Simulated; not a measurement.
# Screening in NaNbO3 (Lueshite)

Wanted: ε∞ of NaNbO3 (Lueshite) from perturbation theory, a sum over states and the RPA step of G0W0, with cost.

Main program and level: unnamed code; linear response on LDA, plane waves, PAW.

## Step 1: Starting point

It takes space group R3c (No. 161, trigonal). Conventional cell: a = 5.486 Å, b = 5.486 Å, c = 13.730 Å, α = 90.00°, β = 90.00°, γ = 120.00°. Nearest to Na lie 6 O at 2.42 to 2.50 Å. Nearest to Nb lie 6 O at 1.89 to 2.10 Å. O has 2 Nb at 1.89 to 2.10 Å and 2 Na at 2.42 to 2.50 Å nearest. Farther neighbours and most contacts between anions are not listed.

Geometry: measured cell, ions relaxed with LDA. The runs that relaxed it are not among those shown. The default PAW set here is soft_2. Its files were made with PBE.

## Step 2: Response to a homogeneous field

The response to a uniform field gives ε∞, a yardstick for the screening that GW builds on its mesh.

This step: dielectric response by perturbation theory, LDA, plane waves, PAW.

input.yaml

```yaml
crystal:
  lattice:
    - [2.7428292764, 1.5835732211, 4.576709489]
    - [-2.7428292764, 1.5835732211, 4.576709489]
    - [0.0, -3.1671464421, 4.576709489]
  atoms:
    - { symbol: Na, position: [0.0019519153, 0.0019519153, 0.0019519153] }
    - { symbol: Na, position: [0.5019519153, 0.5019519153, 0.5019519153] }
    - { symbol: Nb, position: [0.7394924672, 0.7394924672, 0.7394924672] }
    - { symbol: Nb, position: [0.2394924672, 0.2394924672, 0.2394924672] }
    - { symbol: O, position: [0.9705623908, 0.4124732411, 0.5405199856] }
    - { symbol: O, position: [0.4124732411, 0.5405199856, 0.9705623908] }
    - { symbol: O, position: [0.5405199856, 0.9705623908, 0.4124732411] }
    - { symbol: O, position: [0.9124732411, 0.4705623908, 0.0405199856] }
    - { symbol: O, position: [0.0405199856, 0.9124732411, 0.4705623908] }
    - { symbol: O, position: [0.4705623908, 0.0405199856, 0.9124732411] }
kpoints:
  mp_grid: { grid: [6, 6, 6] }
hamiltonian:
  xc: lda
scf:
  occupations: { method: fixed }
dielectric: {}
```

On the command line:

```
$ dft run input.yaml --threads 3 --pin off --max-ram 92160MiB --backend cuda --events-out ev --progress --plain --runs-dir out --devices 1 --max-vram 13GiB  # rebuilt from the run's record
```

Numbers of over 12 decimals in the logs are rounded to 6 here.

The log of the run:

```text
GPUs: using 1 of 1 available (devices: 1).
Engine: dft, x86_64-unknown-linux-gnu
Pseudopotentials: kind: paw
Pseudopotential: Na, paw, valence charge 9, recommended cutoff 420 eV (normal), Na.paw
Pseudopotential: Nb, paw, valence charge 13, recommended cutoff 420 eV (normal), Nb.paw
Pseudopotential: O, paw, valence charge 6, recommended cutoff 420 eV (normal), O.paw
Functional definition: SPW92
  exchange = slater_x
  correlation = pw_c
device memory: the entry about to start is reckoned to put 2.9 GiB on a device that reports 31.6 GiB free (of which the cap on the GPU budget leaves the run 13.0 GiB)
GPU FFT provider: cuFFT
GPU libraries: cuBLAS 13.8.2, cuFFT 12.4.0, cuSOLVER 12.3.4
Crystal: 10 atoms, lattice volume = 119.273 Å³
Basis set: ecut = 420 eV, 2331 PW (Γ), exchange–correlation on 80×80×80 points (8 copies of the dense FFT grid, shifted against one another)
Bands: 50, of which v1, the nominal top of the filled ones, is band 40 counted from 1 (39 counted from 0)
Symmetry: 6 space group operations
k-points: 68 of 216 (irreducible under 2 space group operations, time reversal used)
Non-local potential: Na, projectors of the file, l = 0: 3, l = 1: 2, l = 2: 1
Non-local potential: Nb, projectors of the file, l = 0: 3, l = 1: 2, l = 2: 2, l = 3: 1
Non-local potential: O, projectors of the file, l = 0: 2, l = 1: 2, l = 2: 1
PAW form: soft (Blöchl's): semilocal exchange-correlation on the pseudo side does not see the compensation charge
PAW frozen core: Na, regenerated for the run's functional, and the local potential with it (the file was generated under x = pbe(κ = 0.804, μ = 0.219515), c = pbe(β = 0.066725))
PAW frozen core: Nb, regenerated for the run's functional, and the local potential with it (the file was generated under x = pbe(κ = 0.804, μ = 0.219515), c = pbe(β = 0.066725))
PAW frozen core: O, regenerated for the run's functional, and the local potential with it (the file was generated under x = pbe(κ = 0.804, μ = 0.219515), c = pbe(β = 0.066725))
PAW one-centre angular grid: Na, 110 points (default); XC on 64 Gauss nodes
PAW one-centre angular grid: Nb, 590 points (default); XC on 64 Gauss nodes
PAW one-centre angular grid: O, 110 points (default); XC on 64 Gauss nodes
Initial density: superposition of atomic densities (neutral atoms: chi_scale 0, normalization atom), corrected by the library's trained network
Initial wavefunctions: pseudopotential atomic-orbital guess
GPU buffer pool allocated for 64000 grid points (all kernels)
GPU transforms: local potential and band sums: pruned to the plane-wave sphere, on 40×40×40
Functional: x = slater, c = lda
SCF iter   1: F=—  HF=-15160.665159 eV  |F-HF|=—  |Δ(HF+E_count)|=         —  Δρ=1.90e-2  dr2=3.91e-1  ethr=1.77e-3  ⟨swp⟩=5.0  Hψ=11826  notcnv=0  defer=514
preconditioner: auto → Resta (q_TF=auto, 2.553 Å⁻¹)  ε∞=4.4  [insulator: Δε(μ)=2.504 eV  Ē_g=14.362 eV  n_scr=26 (ndim 8)  ℏωp=26.3 eV  f_vac=0.048  ε∞_Penn≈4.4]
SCF iter   2: F=—  HF=-15160.582863 eV  |F-HF|=—  |Δ(HF+E_count)|=   8.23e-2  Δρ=7.43e-3  dr2=5.12e-2  ethr=4.88e-4  ⟨swp⟩=2.0  Hψ=5427  notcnv=0  defer=514
SCF iter   3: F=—  HF=-15160.571938 eV  |F-HF|=—  |Δ(HF+E_count)|=   1.09e-2  Δρ=2.60e-3  dr2=6.57e-3  ethr=6.40e-5  ⟨swp⟩=2.0  Hψ=4641  notcnv=0  defer=541
SCF iter   4: F=—  HF=-15160.570038 eV  |F-HF|=—  |Δ(HF+E_count)|=   1.90e-3  Δρ=5.45e-4  dr2=3.44e-4  ethr=8.21e-6  ⟨swp⟩=2.0  Hψ=4415  notcnv=0  defer=543
SCF iter   5: F=—  HF=-15160.569728 eV  |F-HF|=—  |Δ(HF+E_count)|=   3.09e-4  Δρ=1.35e-4  dr2=2.98e-5  ethr=4.29e-7  ⟨swp⟩=2.5  Hψ=5831  notcnv=0  defer=256
SCF iter   6: F=—  HF=-15160.569725 eV  |F-HF|=—  |Δ(HF+E_count)|=   3.46e-6  Δρ=3.60e-5  dr2=2.02e-6  ethr=3.72e-8  ⟨swp⟩=2.5  Hψ=5020  notcnv=0  defer=252
SCF iter   7: F=—  HF=-15160.569751 eV  |F-HF|=—  |Δ(HF+E_count)|=   2.58e-5  Δρ=5.49e-6  dr2=4.52e-8  ethr=2.53e-9  ⟨swp⟩=2.8  Hψ=5699  notcnv=0  defer=252
SCF iter   8: F=—  HF=-15160.569751 eV  |F-HF|=—  |Δ(HF+E_count)|=  4.37e-11  Δρ=1.63e-6  dr2=2.28e-9  ethr=5.65e-11  ⟨swp⟩=2.8  Hψ=6747  notcnv=0  defer=252
SCF iter   9: F=-15160.569751 eV  HF=-15160.569751 eV  |F-HF|=1.82e-12  |Δ(HF+E_count)|=  7.55e-10  Δρ=2.27e-7  dr2=6.60e-11  ethr=1.00e-12  ⟨swp⟩=9.0  Hψ=12858  notcnv=0
SCF 1 converged in 9 iterations: F = -15160.569751 eV  dr2 = 6.60e-11
  greatest PAW one-centre occupation: 0.999 electrons in one spin orbital (limit 2), on the Na atom at site 1 (counted from 0), in its partial waves of l = 0
the response reads at least the filled bands of the reference SCF and the lowest empty band at each k-point, and that SCF's band table does not vouch for those bands. The notice of the band table in this run's record says why
device memory: the entry about to start is reckoned to put 0.8 GiB on a device that reports 32.1 GiB free (of which the cap on the GPU budget leaves the run 12.9 GiB)
NSCF: frozen V_eff on 1 k-points
device memory: the entry about to start is reckoned to put 0.8 GiB on a device that reports 32.1 GiB free (of which the cap on the GPU budget leaves the run 12.9 GiB)
NSCF: frozen V_eff on 1 k-points
device memory: the entry about to start is reckoned to put 0.8 GiB on a device that reports 32.1 GiB free (of which the cap on the GPU budget leaves the run 12.9 GiB)
NSCF: frozen V_eff on 1 k-points
device memory: the entry about to start is reckoned to put 0.8 GiB on a device that reports 32.1 GiB free (of which the cap on the GPU budget leaves the run 12.9 GiB)
NSCF: frozen V_eff on 1 k-points
device memory: the entry about to start is reckoned to put 0.8 GiB on a device that reports 32.1 GiB free (of which the cap on the GPU budget leaves the run 12.9 GiB)
NSCF: frozen V_eff on 1 k-points
device memory: the entry about to start is reckoned to put 0.1 GiB (of the 0.2 GiB reckoned in all, the device holds 0.1 GiB already) on a device that reports 32.1 GiB free (of which the cap on the GPU budget leaves the run 12.9 GiB)
device memory: the entry about to start is reckoned to put 2.2 GiB (of the 2.4 GiB reckoned in all, the device holds 0.1 GiB already) on a device that reports 32.1 GiB free (of which the cap on the GPU budget leaves the run 12.9 GiB)
DFPT response loops at Γ: preconditioner auto → Resta (q_TF=auto, 2.553 Å⁻¹)  ε∞=4.7 (no band partly filled); β = 1.00, the filter's whole step (`scf.mixing.beta` (0.50) is not read by the response loops at its default; to damp them type it under 1.00, their step now; it binds the ground state too); Broyden in place of MSR1
── the response to a field inside a basis, on 6×6×6 k-points: an SCF that follows is theirs, and a resumed run solves both again ──
device memory: the entry about to start is reckoned to put 0.4 GiB on a device that reports 42.1 GiB free (of which the cap on the GPU budget leaves the run 12.9 GiB)
GPU FFT provider: cuFFT
GPU libraries: cuBLAS 13.8.2, cuFFT 12.4.0, cuSOLVER 12.3.4
Bands: 41, of which v1, the nominal top of the filled ones, is band 40 counted from 1 (39 counted from 0)
k-points: 28 of 216 (time reversal used)
Initial density: handed on by an earlier stage of this run
Initial wavefunctions: pseudopotential atomic-orbital guess (no wavefunctions were taken with the density)
GPU buffer pool allocated for 64000 grid points (all kernels)
GPU transforms: band sums: pruned to the plane-wave sphere, on 40×40×40
Eigensolver: Dense (28 Hₖ)
SCF iter   1: F=—  HF=-15160.456428 eV  |F-HF|=—  |Δ(HF+E_count)|=         —  Δρ=4.55e-4  dr2=6.94e-5  ethr=1.00e-1
preconditioner: auto → Resta (q_TF=auto, 2.553 Å⁻¹)  ε∞=5.8  [insulator: Δε(μ)=2.806 eV  Ē_g=12.015 eV  n_scr=26 (ndim 8)  ℏωp=26.3 eV  f_vac=0.034  ε∞_Penn≈5.8]
SCF iter   2: F=—  HF=-15160.456435 eV  |F-HF|=—  |Δ(HF+E_count)|=   7.30e-6  Δρ=2.21e-4  dr2=2.52e-5  ethr=8.68e-8
SCF iter   3: F=—  HF=-15160.456439 eV  |F-HF|=—  |Δ(HF+E_count)|=   3.53e-6  Δρ=1.09e-4  dr2=5.54e-6  ethr=3.15e-8
SCF iter   4: F=—  HF=-15160.456439 eV  |F-HF|=—  |Δ(HF+E_count)|=   4.58e-7  Δρ=9.95e-6  dr2=1.46e-7  ethr=6.92e-9
SCF iter   5: F=-15160.456439 eV  HF=-15160.456439 eV  |F-HF|=3.76e-9  |Δ(HF+E_count)|=  1.98e-10  Δρ=2.86e-6  dr2=1.39e-8  ethr=1.82e-10
SCF 1 converged in 5 iterations: F = -15160.456439 eV  dr2 = 1.39e-8
device memory: the entry about to start is reckoned to put 0.1 GiB (of the 0.2 GiB reckoned in all, the device holds 0.1 GiB already) on a device that reports 46.1 GiB free (of which the cap on the GPU budget leaves the run 12.8 GiB)
device memory: the entry about to start is reckoned to put 2.4 GiB on a device that reports 46.1 GiB free (of which the cap on the GPU budget leaves the run 12.7 GiB)
DFPT response loops at Γ: preconditioner auto → none (the input reference at scf.mixing.eps_inf says where Resta's filter doesn't serve); β = 0.50; Broyden in place of MSR1
SCF converged after 9 iterations
Free energy (F): -15160.569751 eV
Harris-Foulkes:  -15160.569751 eV  (|F-HF|=1.82e-12)
Internal energy: -15160.569751 eV  (E = F + TS)
E sigma→0 (E₀):  -15160.569751 eV
Fermi energy:    6.995676 eV
--- Per-component energies (eV) ---
  E_band       = -740.091509
  E_kinetic    = 2077.014115
  E_local      = -6151.730787  (includes V_loc(G=0)·N_el)
  E_nonlocal   = 769.911000
  E_hartree    = 2084.361658
  E_xc         = -861.199968
  E_vxc        = -1085.185757  (∫ρ·V_xc dr)
  E_paw        = -7298.694100  (= ΣΔE_a)
  E_vpaw       = -518.837976  (= ΣTr[D̂ρ^β])
  E_aug_tail   = 0.014830  (compensation charges beyond the density's cutoff)
  E_ewald      = -5781.961197
  E_core_change = 1.714698  (= ΣΔE_core)
  E_smearing   = -0.000000  (= −TS)
  E_closure    = -0.000000  (closes the sum)
  Σ components = -15160.569751   (vs F -15160.569751, Δ=0.00e0)
--- Band table (eV; the first three rows and the last of 68) ---
  k-point 0: bands = [... 36 lower, 6.1983, 6.8895, 6.9955, 6.9955, 9.7191, 9.7191, 10.0766, 12.3636, ... 6 higher]
  k-point 1: bands = [... 36 lower, 6.3200, 6.8113, 6.9302, 6.9447, 9.8815, 9.9358, 10.1865, 12.1920, ... 6 higher]
  k-point 2: bands = [... 36 lower, 6.2996, 6.6807, 6.7375, 6.7887, 10.2428, 10.5370, 10.7090, 11.6664, ... 6 higher]
  k-point 67: bands = [... 36 lower, 6.3500, 6.3500, 6.5217, 6.5217, 11.1453, 11.1453, 11.4271, 11.4271, ... 6 higher]
--- Dielectric response (ions clamped): 3 representative field directions + reference, inside a basis on a mesh of 216 k-points (Σ response iterations 21) ---
  ε∞ (high-frequency dielectric tensor):
        5.454301    -0.000000     0.000000
       -0.000000     5.454301    -0.000000
        0.000000    -0.000000     5.122738
  Born effective charges Z* (e; rows j = field, columns β = displacement):
    site 0:
         1.12452    0.09332   -0.00000
        -0.09332    1.12452   -0.00000
         0.00000   -0.00000    1.07796
    site 1:
         1.12452   -0.09332    0.00000
         0.09332    1.12452   -0.00000
        -0.00000   -0.00000    1.07796
    site 2:
         7.96719   -1.07284    0.00000
         1.07284    7.96719   -0.00000
        -0.00000   -0.00000    7.09084
    site 3:
         7.96719    1.07284   -0.00000
        -1.07284    7.96719   -0.00000
         0.00000   -0.00000    7.09084
    site 4:
        -3.68152   -1.48393    1.77781
        -1.41633   -2.37962    1.08330
         1.71367    1.05040   -2.72294
    site 5:
        -1.44924    0.12753    0.04926
         0.19512   -4.61189   -2.08128
         0.05284   -2.00929   -2.72294
    site 6:
        -3.96094    1.25501   -1.82707
         1.32260   -2.10020    0.99798
        -1.76651    0.95888   -2.72294
    site 7:
        -3.68152    1.48393   -1.77781
         1.41633   -2.37962    1.08330
        -1.71367    1.05040   -2.72294
    site 8:
        -1.44924   -0.12753   -0.04926
        -0.19512   -4.61189   -2.08128
        -0.05284   -2.00929   -2.72294
    site 9:
        -3.96094   -1.25501    1.82707
        -1.32260   -2.10020    0.99798
         1.76651    0.95888   -2.72294
  Z* charge neutrality: 8.384e-3 e pre-enforcement
  solved inside a basis spanned on kpoints, on 6×6×6 k-points, its susceptibility summed on 10×10×10: ε∞ is read to err by 1.9e-2, Z* by 3.1e-2 e (field_mesh: kpoints solves on kpoints); Z* is corrected for what the basis lacks
```

It took 77 s on 1 × NVIDIA H100 80GB HBM3 (shared by 6 runs) with 3 threads of AMD EPYC 7R13 (Zen 3), shared host; peak memory 2.3 GiB.

The column dr2 measures how far the density is from self-consistency, as an energy; F and HF (Harris–Foulkes) agree once it is small.

This step gave:

```
stated error of ε∞ : 0.019
```

One over ε∞ averages 0.19, somewhat under the quarter of exact exchange in PBE0.

High-frequency dielectric tensor:

```
5.45 0.00 0.00
0.00 5.45 0.00
0.00 0.00 5.12
```

Born effective charge (e), principal values of the symmetric part by kind of site:

```tsv
atom	atoms with these values	low	middle	high	mean
Na1	2	1.08	1.12	1.12	1.11
Nb3	2	7.09	7.97	7.97	7.68
O5	6	-5.93	-1.48	-1.38	-2.93
```

In full for O5:

```
-3.68 -1.48  1.78
-1.42 -2.38  1.08
 1.71  1.05 -2.72
```

## Step 3: Independent-particle spectrum

The independent-particle spectrum shows where the oscillator strength lies, before excitons and local fields.

This step: independent-particle optics on LDA, plane waves, PAW.

input.yaml: that of step 2 with these lines changed.

```diff
@@ -22,2 +22,4 @@
   occupations: { method: fixed }
-dielectric: {}
+  n_extra_bands: 81
+output:
+  optics: { e_range: [0, 25], de: 0.1, sigma: 0.2 }
```

The log of the run:

```text
[...]
GPUs: using 1 of 1 available (devices: 1).
[...]
GPU FFT provider: cuFFT
GPU libraries: cuBLAS 13.8.2, cuFFT 12.4.0, cuSOLVER 12.3.4
Crystal: 10 atoms, lattice volume = 119.273 Å³
Basis set: ecut = 420 eV, 2331 PW (Γ)
Bands: 121, of which v1, the nominal top of the filled ones, is band 40 counted from 1 (39 counted from 0)
Symmetry: 6 space group operations
[...]
k-points: 32 of 216 (time reversal used)
[...]
GPU buffer pool allocated for 64000 grid points (all kernels)
[...]
SCF iter   1: F=—  HF=-15160.664770 eV  |F-HF|=—  |Δ(HF+E_count)|=         —  Δρ=1.90e-2  dr2=3.90e-1  ethr=1.77e-3  ⟨swp⟩=4.0  Hψ=13615  notcnv=0  defer=2431
[...]
SCF iter  10: F=-15160.569747 eV  HF=-15160.569747 eV  |F-HF|=1.82e-12  |Δ(HF+E_count)|=  5.46e-12  Δρ=2.13e-8  dr2=3.39e-13  ethr=1.00e-12  ⟨swp⟩=11.9  Hψ=26739  notcnv=0
SCF 1 converged in 10 iterations: F = -15160.569747 eV  dr2 = 3.39e-13
[...]
Optics k sum: 0 of 32 k-points
Optics k sum: 2 of 32 k-points
[...]
Optics k sum: 32 of 32 k-points
[...]
SCF converged after 10 iterations
Free energy (F): -15160.569747 eV
[...]
Internal energy: -15160.569747 eV  (E = F + TS)
E sigma→0 (E₀):  -15160.569747 eV
Fermi energy:    6.995676 eV
[...]
--- Band table (eV; the first three rows and the last of 32) ---
  k-point 0: bands = [... 36 lower, 6.1983, 6.8895, 6.9955, 6.9955, 9.7191, 9.7191, 10.0766, 12.3636, ... 77 higher]
  k-point 1: bands = [... 36 lower, 6.3200, 6.8113, 6.9302, 6.9447, 9.8815, 9.9358, 10.1865, 12.1920, ... 77 higher]
  k-point 2: bands = [... 36 lower, 6.2996, 6.6807, 6.7375, 6.7887, 10.2428, 10.5370, 10.7090, 11.6664, ... 77 higher]
  k-point 31: bands = [... 36 lower, 6.3500, 6.3500, 6.5217, 6.5217, 11.1453, 11.1453, 11.4271, 11.4271, ... 77 higher]
```

The job ended after 52 s (1 × NVIDIA H100 80GB HBM3 (shared by 6 runs) with 3 threads; peak memory 2.1 GiB; 86 s of CPU time).

This step gave:

```yaml
eps_infinity_without_local_fields_xx_yy_zz: 5.886, 5.886, 5.437
electrons_in_the_f_sum_xx_yy_zz: 50.57, 50.57, 50.52
bands_in_the_explicit_sum_the_static_value_is_completed_to_all_bands: 121
```

The sum gives ε∞ = 5.89 and 5.44 without local fields.

The ε₂ has structure finer than the step of the table below, so its rows give means over 1 eV, whole bins alone (the curve runs from 0 to 25 eV). Peaks (eV: height): xx=yy 5.3: 9.83, 8.4: 4.76; zz 4.3: 8.57, 5.2: 7.98, 8.4: 4.58.

Independent particles, no local fields, Gaussian width 0.2 eV. The ε₂ by photon energy; means over each step:

```tsv
photon energy (eV)	xx=yy	zz
2	2.2e-4	5.3e-5
3	0.497	0.273
4	7.45	6.72
5	9.42	7.36
6	4.18	3.85
7	1.91	1.88
8	3.94	4.04
9	3.92	3.84
10	2.75	3.08
11	2.09	1.90
12	2.10	1.86
13	1.92	1.96
14	1.31	1.26
15	1.30	1.50
16	1.30	1.48
17	1.31	1.16
18	1.20	1.22
19	1.24	1.20
20	1.53	1.60
21	1.000	1.00
22	0.805	0.684
23	0.659	0.632
24	0.606	0.587
```

(Continued in part 2 of 2.)

[Paths, hosts, dates, memory and timing lines, banners, echoed tables and standing remarks are left out of the program output.]

[Logs are printed without paths, hosts, clocks, repeated set-up lines and the standing remarks that a program may print on its own settings, such as how far it seeks lower states.]

[Runs of the session that timed out or met a known fault of the program may be left out.]

[Cells called generated may have been cut or substituted from an entry of the Crystallography Open Database or the Materials Project.]

[Hosts, paths, dates, database ids (printed as entryN), source tags and the programs' standing remarks are cut or masked in the printed files.]
